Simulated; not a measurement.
**Where H_Cl puts its levels in the gap of NaCl (Fm-3m)**

Charge states of H_Cl in NaCl (Fm-3m), set against the band edges. Model: a cell of 54 host atoms with 1 Cl taken out and 1 H put in.

Calculated with an electronic-structure code; place-levels on PBEsol runs: charge-transition levels and formation energies with image-charge correction and potential alignment at the atomic sites; PAW set soft_1.

## 1. Starting point

The cell holds 54 atoms: 27 Na, 26 Cl and 1 H. Cell: a = 11.883 Å, b = 11.883 Å, c = 11.883 Å, α = 60.0°, β = 60.0°, γ = 60.0°. It derives from NaCl (space group Fm-3m). Nearest the centre at fractional (0.500, 0.500, 0.500): H28 at 0.00 Å, Na51 at 2.80 Å, Na47 at 2.80 Å, Na35 at 2.80 Å, Na45 at 2.80 Å, Na29 at 2.80 Å, Na33 at 2.80 Å, Cl10 at 3.96 Å.

As a file:

```xyz
54
Lattice="0.0000 8.4029 8.4029 8.4029 0.0000 8.4029 8.4029 8.4029 0.0000" Properties=species:S:1:pos:R:3 pbc="T T T"
Na    0.0000    0.0000    0.0000
Cl    2.8010    2.8010    2.8010
Na    2.8010    2.8010    0.0000
Cl    5.6019    5.6019    2.8010
Na    5.6019    5.6019    0.0000
Cl    8.4029    8.4029    2.8010
Na    2.8010    0.0000    2.8010
Cl    5.6019    2.8010    5.6019
Na    5.6019    2.8010    2.8010
Cl    8.4029    5.6019    5.6019
Na    8.4029    5.6019    2.8010
Cl   11.2038    8.4029    5.6019
Na    5.6019    0.0000    5.6019
Cl    8.4029    2.8010    8.4029
Na    8.4029    2.8010    5.6019
Cl   11.2038    5.6019    8.4029
Na   11.2038    5.6019    5.6019
Cl   14.0048    8.4029    8.4029
Na    0.0000    2.8010    2.8010
Cl    2.8010    5.6019    5.6019
Na    2.8010    5.6019    2.8010
Cl    5.6019    8.4029    5.6019
Na    5.6019    8.4029    2.8010
Cl    8.4029   11.2038    5.6019
Na    2.8010    2.8010    5.6019
Cl    5.6019    5.6019    8.4029
Na    5.6019    5.6019    5.6019
H     8.4029    8.4029    8.4029
Na    8.4029    8.4029    5.6019
Cl   11.2038   11.2038    8.4029
Na    5.6019    2.8010    8.4029
Cl    8.4029    5.6019   11.2038
Na    8.4029    5.6019    8.4029
Cl   11.2038    8.4029   11.2038
Na   11.2038    8.4029    8.4029
Cl   14.0048   11.2038   11.2038
Na    0.0000    5.6019    5.6019
Cl    2.8010    8.4029    8.4029
Na    2.8010    8.4029    5.6019
Cl    5.6019   11.2038    8.4029
Na    5.6019   11.2038    5.6019
Cl    8.4029   14.0048    8.4029
Na    2.8010    5.6019    8.4029
Cl    5.6019    8.4029   11.2038
Na    5.6019    8.4029    8.4029
Cl    8.4029   11.2038   11.2038
Na    8.4029   11.2038    8.4029
Cl   11.2038   14.0048   11.2038
Na    5.6019    5.6019   11.2038
Cl    8.4029    8.4029   14.0048
Na    8.4029    8.4029   11.2038
Cl   11.2038   11.2038   14.0048
Na   11.2038   11.2038   11.2038
Cl   14.0048   14.0048   14.0048
```

Screening for the image-charge correction: ε∞ = 2.56, ε0 = 6.02, from a response run on this crystal (DFPT, PBEsol) at that run's own cell.

The cell's shortest repeat is 11.9 Å.

## 2. What was run first

Levels follow from differences of total energies between charge states, each relaxed by itself.

Random displacements of about 0.05 Å break the site symmetry at the start, so that the relaxation can reach a distorted minimum if there is one. Forces are taken at one point at (¼, ¼, ¼). The cell holds 1 electron more than the neutral one, with a uniform background that keeps it neutral on the whole. The electron count is odd, so at least one spin is unpaired; this run locks the moment at 1 μB.

The sampling was tested on the host first: at the k-points planned (1x1x1 shifted 0.25 0.25 0.25) its energy lies 0.005 eV an atom from the dense-mesh value, under the bound of 0.02 eV set for this test; that bounds the host's error, not the defect's.

One state's input; the others differ in charge, spin, start and seed, and in occupations where the table says so.

Input file qm1_M1.relax/input.yaml:

```yaml
crystal:
  lattice:
    - [0.0, 2.80096063, 2.80096063]
    - [2.80096063, 0.0, 2.80096063]
    - [2.80096063, 2.80096063, 0.0]
  atoms:
    - { symbol: Na, position: [0.0, 0.0, 0.0] }
    - { symbol: Cl, position: [0.5, 0.5, 0.5] }
  supercell: [3, 3, 3]
  defects: [{ substitution: { at: 27, symbol: H } }]
total_charge: -1
basis:
  ecutwfc: 420
  xc_grid: 2
hamiltonian:
  xc: pbesol
  pseudopotentials: { kind: paw, paw: { folder: soft_1 }, xc_functional: pbe }
kpoints:
  mp_grid: { grid: [1, 1, 1], shift: [0.25, 0.25, 0.25] }
magnetization:
  spin_polarized: true
  initial_magnetization: 1
  spin_locking: { lock_magnetization: hard }
scf:
  occupations: { method: fixed }
  max_iter: 60
output:
  forces: true
  charged_corrections: { epsilon: 2.56, static_epsilon: 6.02 }
relax:
  f_tol: 0.02
  max_steps: 80
  random_displacement: { amplitude: 0.05, seed: 4404 }
checkpoint:
  write: "../qm1_M1.relax.run"
  compress: false
  write_wavefunctions: true
  write_every: 100000
```

Run with:

```bash
dft run input.yaml --threads 4 --pin off --max-ram 7536MiB --backend cpu --events-out ev --progress --plain --runs-dir out
```

The relaxed structure is kept and the sampling changed to a 2×2×2 shifted mesh.

The run of this state that the levels use, under PBEsol:

Input file qm1_M1.point/input.yaml:

```yaml
crystal:
  checkpoint: "../qm1_M1.relax.run"
  host: checkpoint
total_charge: -1
basis:
  ecutwfc: 420
  xc_grid: 2
hamiltonian:
  xc: pbesol
  pseudopotentials: { kind: paw, paw: { folder: soft_1 }, xc_functional: pbe }
kpoints:
  mp_grid: { grid: [2, 2, 2], shift: [0.5, 0.5, 0.5] }
magnetization:
  spin_polarized: true
  initial_magnetization: 1
  spin_locking: { lock_magnetization: hard }
scf:
  occupations: { method: fermi_dirac, width: 0.01 }
  max_iter: 60
output:
  forces: true
  eigenvalues: true
  charged_corrections:
    epsilon: 2.56
    static_epsilon: 6.02
    defect_position: [0.5, 0.5, 0.5]
  eigenstates: { localisation: true }
  populations: true
  efg: {}
  band_densities: [{ bands: [v1, v1] }, { bands: [c1, c1] }]
  write_density: true
  write_potential: true
  volumetric_format: npy
checkpoint:
  read: "../qm1_M1.relax.run"
  write: "../qm1_M1.point.run"
  compress: false
  write_wavefunctions: false
  write_every: 100000
```

Relaxations under PBEsol at one point at (¼, ¼, ¼); times on 4 threads of Arm Neoverse V2, shared host:

```csv
charge,moment (μB),occupations,outcome,steps,largest displacement against the far atoms (Å),time
−1,1,fixed,converged,4,0.13,89 s
0,0,fixed,converged,4,0.12,45 s
+1,1,fixed,converged,5,0.23,1.8 min
```

Single points under PBEsol at a 2×2×2 shifted mesh; times on 4 threads of Arm Neoverse V2, shared host:

```
charge  moment (μB)  occupations    outcome     time
    −1            1  fermi-dirac  converged  2.8 min
     0            0  fermi-dirac  converged     65 s
    +1            1  fermi-dirac  converged  2.6 min
```

Distances (Å) from H28 to the nearest atoms after relaxation with PBEsol:

```
charge  moment (μB)       1.       2.       3.       4.       5.       6.
    −1            1  Na 2.66  Na 2.66  Na 2.68  Na 2.69  Na 2.69  Na 2.70
     0            0  Na 2.68  Na 2.68  Na 2.68  Na 2.69  Na 2.69  Na 2.69
    +1            1  Na 3.01  Na 3.01  Na 3.01  Na 3.05  Na 3.05  Na 3.06
```

## 3. Levels against the band edges, PBEsol

A charged cell interacts with its images and the background, and its potential has another zero than the host's. place-levels removes the first by a point-charge model, screened by the static dielectric constant since the ions have relaxed around the charge, and the second by comparing potentials at atoms far from the defect.

The host is a run of the defect-free crystal in the same cutoffs, grids and k-points, so that basis and sampling errors cancel in part in the differences. Its band edges come from a run of the primitive cell that searches the zone for them. Chemical potentials are energies per atom of Cl (Cl2 molecule) and H (H2 molecule), run with the same functional and cutoff.

Input file levels.point.yaml:

```yaml
host:
  run: host.point.run
  levels_from: { run: edges.point.run }
states: [qm1_M1.point.run, q0.point.run, qp1_M1.point.run]
geometry_from:
  qm1_M1.point.run: qm1_M1.relax.run
  q0.point.run: q0.relax.run
  qp1_M1.point.run: qp1_M1.relax.run
chemical_potentials:
  Cl:
    energy: -1060.712045
    dataset: "<sha256 of the dataset>"
  H:
    energy: -15.609228
    dataset: "<sha256 of the dataset>"
epsilon: 2.56
static_epsilon: 6.02
vertical:
  - { from: qm1_M1.point.run, to: qm1_M1.point_neutral.run }
  - { from: qp1_M1.point.run, to: qp1_M1.point_neutral.run }
```

Run with:

```bash
dft place-levels levels.point.yaml -- --threads 4 --pin off --max-ram 7536MiB
```

Numbers of over 12 decimals in the logs are rounded to 6 here.

The program printed:

```text
[... repeated set-up lines and file paths are left out, and long positions are rounded to six places ...]
(+1/0) 0.933 eV above the valence edge, 4.079 eV under the conduction edge
(0/-1) 5.058 eV above the valence edge (+5.856 eV without the band-filling correction), in the conduction band
formation energy of charge +1: +2.620 eV with the Fermi level at the valence edge
formation energy of charge 0: +3.553 eV with the Fermi level at the valence edge
formation energy of charge -1: +8.611 eV with the Fermi level at the valence edge
vertical -1 to 0: no energy, since no alignment is typed
  the change from vertical[0].from (qm1_M1.point.run) to vertical[0].to (qm1_M1.point_neutral.run): by its potential at epsilon 2.56 it stands at 0.981 0.960 0.004, with an rms radius of about 8.1 Å (4.7 4.6 4.7 Å across the planes of the cell's vectors); [...]
vertical +1 to 0: no energy, since no alignment is typed
  the change from vertical[1].from (qp1_M1.point.run) to vertical[1].to (qp1_M1.point_neutral.run): by its potential at epsilon 2.56 it stands at 0.501 0.496 0.502, with an rms radius of about 0.0 Å (0.0 0.0 0.0 Å across the planes of the cell's vectors); [...]
  edges by pbesol of host.levels_from (edges.point.run), its mesh sampled to repeats of 35.65 Å (the valence edge +0.020 eV and the conduction edge -0.243 eV from those of the host's own run), gap 5.013 eV; the host is sampled to repeats of 23.77 Å
  the defect's cells are sampled to repeats of 23.77 Å, like sampling
  charge +1: -67541.1900 eV with its correction of +0.166 eV, at epsilon 6.02, aligned at sites: -0.1599 eV, mean over 21 atomic sites at or beyond 5.94 Å from the defect at [0.5000, 0.5000, 0.5000], with -0.000000 for the charge's moments and without [...]
  charge 0: +0.000 eV for its dipole among its images, +0.000 omitted
  charge -1: -67532.1143 eV with its correction of +0.383 eV, at epsilon 6.02, aligned at sites: -0.0564 eV, mean over 21 atomic sites at or beyond 5.94 Å from the defect at [0.5000, 0.5000, 0.5000], with +0.000000 for the charge's moments and without [...]
  of states[2] (qp1_M1.point.run): its alignment with the host at atomic sites is doubtful: the cell is too small to show whether the defect's potential has decayed: take a larger one
  of states[1] (q0.point.run): its alignment with the host at atomic sites is doubtful: the cell is too small to show whether the defect's potential has decayed: take a larger one
  of states[0] (qm1_M1.point.run): it parts from the run at its places by a charge that spreads by about 4.7 Å along one vector (1.7 Å or more is wide), by its potential at epsilon 2.56, taken for that of held ions (one typed too small widens it), where the [...]
  of vertical[0].from (qm1_M1.point.run): its moments are held at its close (magnetization.spin_locking), by a field of 0.186 eV a Bohr magneton, and its energy and levels are of the state that this holds: a run that lets them go can end lower; [...]
```

Elapsed: 0.33 s, on 4 threads of Arm Neoverse V2, shared host.

Under PBEsol the gap is 5.01 eV, (+1/0) 0.93, (0/−1) 5.06 (outside the gap) (with band filling) eV.

Levels between the charges placed, in eV above the valence top:

```csv
,gap (eV),(+1/0),(0/−1)
PBEsol,5.01,0.93,5.06
```

Corrections by state:

| charge | moment (μB) | image terms and alignment (eV) | band filling (eV) | ε used | over the lowest of its charge, as the program ranks them, band filling apart (eV) |
| --- | --- | --- | --- | --- | --- |
| +1 | 1.0 | 0.166 | - | 6.02 | 0.000 |
| 0 | 0.0 | 0.000 | - | - | 0.000 |
| −1 | 1.0 | 0.383 | -0.799 | 6.02 | 0.000 |

The charged structures listed were also run neutral, and place-levels reads from each pair, by the potential or the spins, how wide the charge is by which they differ; that can be the carrier of either run.

```csv
charge,rms radius (Å),spread where it is widest against the cell (Å),wide from (Å),reading
+1,0.0,0.00,1.68,narrow
−1,8.1,4.68,1.68,wide
```

The neutral runs of these pairs need not share the spin of the lowest neutral state, and very wide values only mean spread over the cell.

From the program's caveats on the states, each cut to its opening words:

- charge +1 (1 μB), 0, −1 (1 μB): its alignment with the host at atomic sites is doubtful: the cell is too small to show whether the defect's potential has decayed: take a larger one
- charge −1 (1 μB): it parts from the run at its places by a charge that spreads by about 4.7 Å along one vector (1.7 Å or more is wide), by its potential at epsilon 2.56, taken [...]
- charge −1 (1 μB): a band-filling correction moves a carrier to the host's band edge, which changes its energy by -0.799 eV
- charge −1 (1 μB): its moments are held at its close (magnetization.spin_locking), by a field of 0.186 eV a Bohr magneton, and its energy and levels are of the state that this [...]

The host's formation energy from the elements is -1.854 eV per atom; it sets how far the chemical potentials can move.

Limit set by the element alone; other compounds of these elements are not counted. Chemical potentials from the elements' reference states: Cl 0.00 eV, Na -3.71 eV, H 0.00 eV. Formation energy by charge state (Cl-rich; gap 5.01 eV):

```
charge  at valence top (eV)  at conduction bottom (eV)  correction included (eV)
    +1                 2.62                       7.63                      0.17
     0                 3.55                       3.55                      0.00
    −1                 8.61                       3.60                     -0.42
```

Fermi level (eV), lowest formation energy (eV) and a bar from the least value:
```
     0.00       2.62 
     0.46       3.08 ###############
     0.91       3.53 #############################
     1.37       3.55 ##############################
     1.82       3.55 ##############################
     2.28       3.55 ##############################
     2.74       3.55 ##############################
     3.19       3.55 ##############################
     3.65       3.55 ##############################
     4.10       3.55 ##############################
     4.56       3.55 ##############################
     5.01       3.55 ##############################
```

Limit set by the element alone; other compounds of these elements are not counted. Chemical potentials from the elements' reference states: Na 0.00 eV, Cl -3.71 eV, H 0.00 eV. Formation energy by charge state (Na-rich; gap 5.01 eV):

```
charge  at valence top (eV)  at conduction bottom (eV)  correction included (eV)
    +1                -1.09                       3.93                      0.17
     0                -0.15                      -0.15                      0.00
    −1                 4.90                      -0.11                     -0.42
```

(Fermi level (eV), lowest formation energy (eV)): (0.00, -1.09), (0.46, -0.63), (0.91, -0.18), (1.37, -0.15), (1.82, -0.15), (2.28, -0.15), (2.74, -0.15), (3.19, -0.15), (3.65, -0.15), (4.10, -0.15), (4.56, -0.15), (5.01, -0.15)

[end of part 1 of 2]

[Logs are printed without paths, hosts, clocks, repeated set-up lines and the standing remarks that a program may print on its own settings, such as how far it seeks lower states.]

[Hosts, paths, dates, database ids (printed as entryN), source tags and the programs' standing remarks are cut or masked in the printed files.]

[Where a table of states has a column of steps, it counts the stored structures, which are thinned; the runs took as many ionic steps or more.]

[A defect's name tells the site on which it was built; relaxed atoms can leave that site.]

[For some hosts the program warned that the k-mesh of the response run may be too coarse for force constants and the static dielectric constant; such warnings are not shown here.]
